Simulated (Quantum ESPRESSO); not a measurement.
# Grüneisen parameters and expansion of NaF (Fm-3m), part 3 of 8

Aim: how the vibrations of NaF shift with volume, and the expansion that follows.

Measurements to reproduce:
- volume expansion coefficient 95.1 1e-6/K and heat capacity C_P per formula unit 46.9 J/mol/K near room temperature (given in “High-Throughput Prediction of Finite-Temperature Properties using the Quasi-Harmonic Approximation”, 2016, arXiv:1603.06924)
- volume expansion coefficient 102.6 1e-6/K near room temperature (given in “Descriptors for thermal expansion in solids”, 2017, arXiv:1701.03966)

Quantum ESPRESSO 7.5; DFT PBEsol, scalar-relativistic, plane waves, GBRV ultrasoft pseudopotentials.

So far. Step 2 (Probe on a coarse mesh): The start is under 0.17 GPa at this level and looks like an insulator or semiconductor on this mesh. Step 3 (Relaxation): After the last step pw.x solved the final cell once more on a basis chosen for it, which moves the energy without moving the atoms.

## (4) Ground state at this cell

A tight ground state at this cell gives the energy of this member; its pressure is the stress at this cutoff, which can carry an offset from the finite basis.

Input file scf.in:

```
&CONTROL
  calculation = 'scf'
  prefix      = 'x'
  outdir      = './tmp'
  pseudo_dir  = './pseudo'
  tprnfor     = .true.
  tstress     = .true.
/
&SYSTEM
  ibrav       = 0
  nat         = 2
  ntyp        = 2
  ecutwfc     = 45.0
  ecutrho     = 270.0
  occupations = 'fixed'
  nbnd        = 10
/
&ELECTRONS
  conv_thr         = 1.0d-12
  mixing_beta      = 0.7
  electron_maxstep = 100
/
ATOMIC_SPECIES
 Na     22.9898  Na.upf
 F      18.9984  F.upf
CELL_PARAMETERS angstrom
     0.000000000    2.322604723    2.322604723
     2.322604723    0.000000000    2.322604723
     2.322604723    2.322604723    0.000000000
ATOMIC_POSITIONS crystal
 Na     0.000000000   0.000000000   0.000000000
 F      0.500000000   0.500000000   0.500000000
K_POINTS automatic
 8 8 8 0 0 0
```

Launch:

```
$ OMP_NUM_THREADS=1 mpirun -n 8 pw.x -nk 8 -in scf.in > scf.out
```

The program printed:

```text
[banner, memory and clock lines left out]
Program PWSCF v.7.5

     Message from routine setup:
     using ibrav=0 with symmetry is DISCOURAGED, use correct ibrav instead

     G-vector sticks info

     bravais-lattice index     =            0
     lattice parameter (alat)  =       6.2071  a.u.
     unit-cell volume          =     169.1035 (a.u.)^3
     number of atoms/cell      =            2
     number of atomic types    =            2
     number of electrons       =        16.00
     number of Kohn-Sham states=           10
     kinetic-energy cutoff     =      45.0000  Ry
     charge density cutoff     =     270.0000  Ry
     scf convergence threshold =      1.0E-12
     mixing beta               =       0.7000
     number of iterations used =            8  plain     mixing
     Exchange-correlation= SLA  PW   PSX  PSC
                           (   1   4  10   8   0   0   0)

     celldm(1)=   6.207106  celldm(2)=   0.000000  celldm(3)=   0.000000
     celldm(4)=   0.000000  celldm(5)=   0.000000  celldm(6)=   0.000000

     crystal axes: (cart. coord. in units of alat)
               a(1) = (   0.000000   0.707107   0.707107 )
               a(2) = (   0.707107   0.000000   0.707107 )
               a(3) = (   0.707107   0.707107   0.000000 )

     reciprocal axes: (cart. coord. in units 2 pi/alat)
               b(1) = ( -0.707107  0.707107  0.707107 )
               b(2) = (  0.707107 -0.707107  0.707107 )
               b(3) = (  0.707107  0.707107 -0.707107 )

     PseudoPot. # 1 for Na read from file:
     ./pseudo/Na.upf
     Pseudo is Ultrasoft, Zval =  9.0
     Using radial grid of  819 points,  5 beta functions with:
                l(1) =   0
                l(2) =   0
                l(3) =   1
                l(4) =   1
                l(5) =   2
     Q(r) pseudized with  8 coefficients,  rinner =    1.250   1.250   1.250
                                                       1.250   1.250

     PseudoPot. # 2 for F  read from file:
     ./pseudo/F.upf
     Pseudo is Ultrasoft, Zval =  7.0
     Using radial grid of  799 points,  4 beta functions with:
                l(1) =   0
                l(2) =   0
                l(3) =   1
                l(4) =   1
     Q(r) pseudized with  8 coefficients,  rinner =    0.950   0.950   0.950

     atomic species   valence    mass     pseudopotential
     Na                9.00    22.98980     Na( 1.00)
     F                 7.00    18.99840     F ( 1.00)

     48 Sym. Ops., with inversion, found

   Cartesian axes

     site n.     atom                  positions (alat units)
         1        Na     tau(   1) = (   0.0000000   0.0000000   0.0000000  )
         2        F      tau(   2) = (   0.7071068   0.7071068   0.7071068  )

     number of k points=    29
                       cart. coord. in units 2pi/alat
        k(    1) = (   0.0000000   0.0000000   0.0000000), wk =   0.0039062
        k(    2) = (   0.0883883   0.0883883  -0.0883883), wk =   0.0312500
        k(    3) = (   0.1767767   0.1767767  -0.1767767), wk =   0.0312500
        k(    4) = (   0.2651650   0.2651650  -0.2651650), wk =   0.0312500
        k(    5) = (  -0.3535534  -0.3535534   0.3535534), wk =   0.0156250
        k(    6) = (   0.1767767   0.0000000   0.0000000), wk =   0.0234375
        k(    7) = (   0.2651650   0.0883883  -0.0883883), wk =   0.0937500
        k(    8) = (   0.3535534   0.1767767  -0.1767767), wk =   0.0937500
        k(    9) = (  -0.2651650  -0.4419417   0.4419417), wk =   0.0937500
        k(   10) = (  -0.1767767  -0.3535534   0.3535534), wk =   0.0937500
        k(   11) = (  -0.0883883  -0.2651650   0.2651650), wk =   0.0937500
        k(   12) = (   0.0000000  -0.1767767   0.1767767), wk =   0.0468750
        k(   13) = (   0.3535534   0.0000000   0.0000000), wk =   0.0234375
        k(   14) = (   0.4419417   0.0883883  -0.0883883), wk =   0.0937500
        k(   15) = (  -0.1767767  -0.5303301   0.5303301), wk =   0.0937500
        k(   16) = (  -0.0883883  -0.4419417   0.4419417), wk =   0.0937500
[...]
k(   22) = (   0.3535534   0.1767767   0.0000000), wk =   0.0937500
        k(   23) = (  -0.2651650  -0.4419417   0.6187184), wk =   0.1875000
        k(   24) = (  -0.1767767  -0.3535534   0.5303301), wk =   0.0937500
        k(   25) = (  -0.1767767  -0.5303301   0.7071068), wk =   0.0937500
        k(   26) = (  -0.0883883  -0.4419417   0.6187184), wk =   0.1875000
        k(   27) = (   0.0000000  -0.3535534   0.5303301), wk =   0.0937500
        k(   28) = (  -0.7071068   0.1767767  -0.0000000), wk =   0.0468750
        k(   29) = (  -0.7071068   0.3535534   0.0000000), wk =   0.0234375

     Dense  grid:    12627 G-vectors     FFT dimensions: (  36,  36,  36)

     Smooth grid:     6855 G-vectors     FFT dimensions: (  27,  27,  27)

     Initial potential from superposition of free atoms

     starting charge      15.9936, renormalised to      16.0000
     Starting wfcs are    9 randomized atomic wfcs +    1 random wfcs

     per-process dynamical memory:    15.4 Mb

     Self-consistent Calculation

     iteration #  1     ecut=    45.00 Ry     beta= 0.70
     Davidson diagonalization with overlap
     ethr =  1.00E-02,  avg # of iterations =  4.5

     total energy              =    -143.82850393 Ry
     estimated scf accuracy    <       0.19830897 Ry

     iteration #  2     ecut=    45.00 Ry     beta= 0.70
     Davidson diagonalization with overlap
     ethr =  1.24E-03,  avg # of iterations =  2.0

     total energy              =    -143.87120968 Ry
     estimated scf accuracy    <       0.21942167 Ry

     iteration #  3     ecut=    45.00 Ry     beta= 0.70
     Davidson diagonalization with overlap
     ethr =  1.24E-03,  avg # of iterations =  2.0

     total energy              =    -143.91531007 Ry
     estimated scf accuracy    <       0.00141339 Ry

     iteration #  4     ecut=    45.00 Ry     beta= 0.70
     Davidson diagonalization with overlap
     ethr =  8.83E-06,  avg # of iterations =  2.6

     total energy              =    -143.91550602 Ry
     estimated scf accuracy    <       0.00003494 Ry

     iteration #  5     ecut=    45.00 Ry     beta= 0.70
     Davidson diagonalization with overlap
     ethr =  2.18E-07,  avg # of iterations =  2.2

     total energy              =    -143.91551053 Ry
     estimated scf accuracy    <       0.00000203 Ry

     iteration #  6     ecut=    45.00 Ry     beta= 0.70
     Davidson diagonalization with overlap
     ethr =  1.27E-08,  avg # of iterations =  2.0

     total energy              =    -143.91551086 Ry
     estimated scf accuracy    <       0.00000039 Ry

     iteration #  7     ecut=    45.00 Ry     beta= 0.70
     Davidson diagonalization with overlap
     ethr =  2.46E-09,  avg # of iterations =  1.0

     total energy              =    -143.91551088 Ry
     estimated scf accuracy    <          6.2E-09 Ry

     iteration #  8     ecut=    45.00 Ry     beta= 0.70
     Davidson diagonalization with overlap
     ethr =  3.86E-11,  avg # of iterations =  2.0

     total energy              =    -143.91551089 Ry
     estimated scf accuracy    <          4.1E-10 Ry

     iteration #  9     ecut=    45.00 Ry     beta= 0.70
     Davidson diagonalization with overlap
     ethr =  2.55E-12,  avg # of iterations =  1.7

     total energy              =    -143.91551089 Ry
     estimated scf accuracy    <          2.5E-10 Ry

     iteration # 10     ecut=    45.00 Ry     beta= 0.70
     Davidson diagonalization with overlap
     ethr =  1.55E-12,  avg # of iterations =  2.0

     total energy              =    -143.91551089 Ry
     estimated scf accuracy    <          1.2E-12 Ry

     iteration # 11     ecut=    45.00 Ry     beta= 0.70
     Davidson diagonalization with overlap
     ethr =  1.00E-13,  avg # of iterations =  1.0

     End of self-consistent calculation

          k = 0.0000 0.0000 0.0000 (   869 PWs)   bands (ev):

   -46.1529 -18.3923 -18.1941 -18.1941 -18.1941   0.6520   0.6520   0.6520
     6.7701  19.4220

          k = 0.0884 0.0884-0.0884 (   887 PWs)   bands (ev):

   -46.1510 -18.6053 -18.1960 -18.1960 -17.9621   0.3516   0.6130   0.6130
     7.3176  17.6765

          k = 0.1768 0.1768-0.1768 (   878 PWs)   bands (ev):

   -46.1463 -18.8361 -18.2003 -18.2003 -17.6846  -0.2563   0.5202   0.5202
     8.6325  15.5823

          k = 0.2652 0.2652-0.2652 (   863 PWs)   bands (ev):

   -46.1416 -18.9866 -18.2046 -18.2046 -17.4866  -0.7630   0.4291   0.4291
    10.1884  13.9095

          k =-0.3536-0.3536 0.3536 (   862 PWs)   bands (ev):

   -46.1397 -19.0384 -18.2063 -18.2063 -17.4147  -0.9533   0.3919   0.3919
    11.2141  12.9231

          k = 0.1768 0.0000 0.0000 (   881 PWs)   bands (ev):

   -46.1503 -18.6198 -18.2018 -18.2018 -17.9337   0.3024   0.5858   0.5858
     7.4895  17.4911

          k = 0.2652 0.0884-0.0884 (   864 PWs)   bands (ev):

   -46.1466 -18.7665 -18.2090 -18.2059 -17.7524  -0.1286   0.4959   0.5027
     8.5307  15.9420

          k = 0.3536 0.1768-0.1768 (   862 PWs)   bands (ev):

   -46.1419 -18.9030 -18.2134 -18.2122 -17.5742  -0.5869   0.3677   0.4135
    10.0129  14.4055

          k =-0.2652-0.4419 0.4419 (   856 PWs)   bands (ev):

   -46.1391 -18.9749 -18.2209 -18.2123 -17.4741  -0.8356   0.2725   0.3692
    11.4055  13.1554

          k =-0.1768-0.3536 0.3536 (   860 PWs)   bands (ev):

   -46.1397 -18.9675 -18.2259 -18.2065 -17.4846  -0.7819   0.2670   0.3945
    10.9954  13.5457

          k =-0.0884-0.2652 0.2652 (   869 PWs)   bands (ev):

   -46.1435 -18.8829 -18.2226 -18.1993 -17.6035  -0.4502   0.3597   0.4759
     9.4913  14.9206

          k = 0.0000-0.1768 0.1768 (   871 PWs)   bands (ev):

   -46.1481 -18.7408 -18.2102 -18.1949 -17.7934   0.0155   0.5066   0.5670
     8.1063  16.4356

          k = 0.3536 0.0000 0.0000 (   849 PWs)   bands (ev):

   -46.1442 -18.7267 -18.2204 -18.2204 -17.7714  -0.2657   0.4351   0.4351
     9.1994  15.4251

          k = 0.4419 0.0884-0.0884 (   857 PWs)   bands (ev):

   -46.1405 -18.7455 -18.2323 -18.2277 -17.7281  -0.4946   0.2955   0.3579
    10.4410  14.5218

          k =-0.1768-0.5303 0.5303 (   863 PWs)   bands (ev):

   -46.1377 -18.7955 -18.2555 -18.2267 -17.6436  -0.6022   0.0715   0.3153
    11.9126  13.6153

          k =-0.0884-0.4419 0.4419 (   861 PWs)   bands (ev):

   -46.1374 -18.8483 -18.2696 -18.2180 -17.5728  -0.5789  -0.0651   0.3310
[...]
k = 0.0000-0.3536 0.3536 (   867 PWs)   bands (ev):

[...]
k = 0.5303-0.0000 0.0000 (   858 PWs)   bands (ev):

[...]
k =-0.0884-0.6187 0.6187 (   857 PWs)   bands (ev):

[...]
k = 0.0000-0.5303 0.5303 (   858 PWs)   bands (ev):

[...]
k =-0.7071 0.0000 0.0000 (   846 PWs)   bands (ev):

[...]
k = 0.3536 0.1768 0.0000 (   859 PWs)   bands (ev):

   -46.1429 -18.8191 -18.2305 -18.2084 -17.6629  -0.3954   0.3260   0.4354
     9.6515  15.0051

          k =-0.2652-0.4419 0.6187 (   863 PWs)   bands (ev):

   -46.1392 -18.8622 -18.2454 -18.2180 -17.5828  -0.5998   0.1426   0.3477
    11.1131  14.0173

          k =-0.1768-0.3536 0.5303 (   848 PWs)   bands (ev):

   -46.1376 -18.8778 -18.2485 -18.2251 -17.5517  -0.6719   0.0636   0.3089
    12.2184  13.1639

          k =-0.1768-0.5303 0.7071 (   863 PWs)   bands (ev):

   -46.1377 -18.6941 -18.2511 -18.2475 -17.7466  -0.5460   0.1590   0.2562
    11.7001  14.0309

          k =-0.0884-0.4419 0.6187 (   859 PWs)   bands (ev):

   -46.1362 -18.6998 -18.2847 -18.2524 -17.6978  -0.4510  -0.0961   0.2070
    13.0261  13.5337

          k = 0.0000-0.3536 0.5303 (   864 PWs)   bands (ev):

   -46.1368 -18.7756 -18.2800 -18.2369 -17.6292  -0.4429  -0.1471   0.2551
    12.4435  13.8172

          k =-0.7071 0.1768-0.0000 (   860 PWs)   bands (ev):

   -46.1356 -18.5176 -18.3213 -18.2597 -17.8593  -0.5305   0.0934   0.1570
    13.5936  13.6925

          k =-0.7071 0.3536 0.0000 (   876 PWs)   bands (ev):

   -46.1356 -18.6432 -18.2904 -18.2904 -17.7164  -0.2355  -0.2355   0.0738
    13.6400  13.6400

     highest occupied, lowest unoccupied level (ev):     0.6520    6.7701

!    total energy              =    -143.91551089 Ry
     estimated scf accuracy    <          2.9E-13 Ry

     The total energy is the sum of the following terms:
     one-electron contribution =     -87.00939127 Ry
     hartree contribution      =      50.08979997 Ry
     xc contribution           =     -23.45480468 Ry
     ewald contribution        =     -83.54111491 Ry

     convergence has been achieved in  11 iterations

     Forces acting on atoms (cartesian axes, Ry/au):

     atom    1 type  1   force =    -0.00000000    0.00000000   -0.00000000
     atom    2 type  2   force =     0.00000000    0.00000000   -0.00000000

     Total force =     0.000000     Total SCF correction =     0.000000

     Computing stress (Cartesian axis) and pressure

          total   stress  (Ry/bohr**3)                   (kbar)     P=        0.01
   0.00000004  -0.00000000   0.00000000            0.01       -0.00        0.00
  -0.00000000   0.00000004   0.00000000           -0.00        0.01        0.00
   0.00000000   0.00000000   0.00000004            0.00        0.00        0.01

     XML data file, charge density, pseudopotentials, collected wavefunctions
```

It took 1.7 s on 8 MPI ranks of Arm Neoverse V2, shared host.

On a basis chosen for the relaxed cell the pressure is 0.001 GPa, small enough for phonons.

(Part 3 of 8 ends here.)

[Logs are printed without paths, hosts, clocks, repeated set-up lines and the standing remarks that a program may print on its own settings, such as how far it seeks lower states.]

[Hosts, paths, dates, database ids (printed as entryN), source tags and the programs' standing remarks are cut or masked in the printed files.]

[A step with changed settings may run another functional than the one named; its input shows which.]

[Of the runs on displaced cells, only some may be shown.]
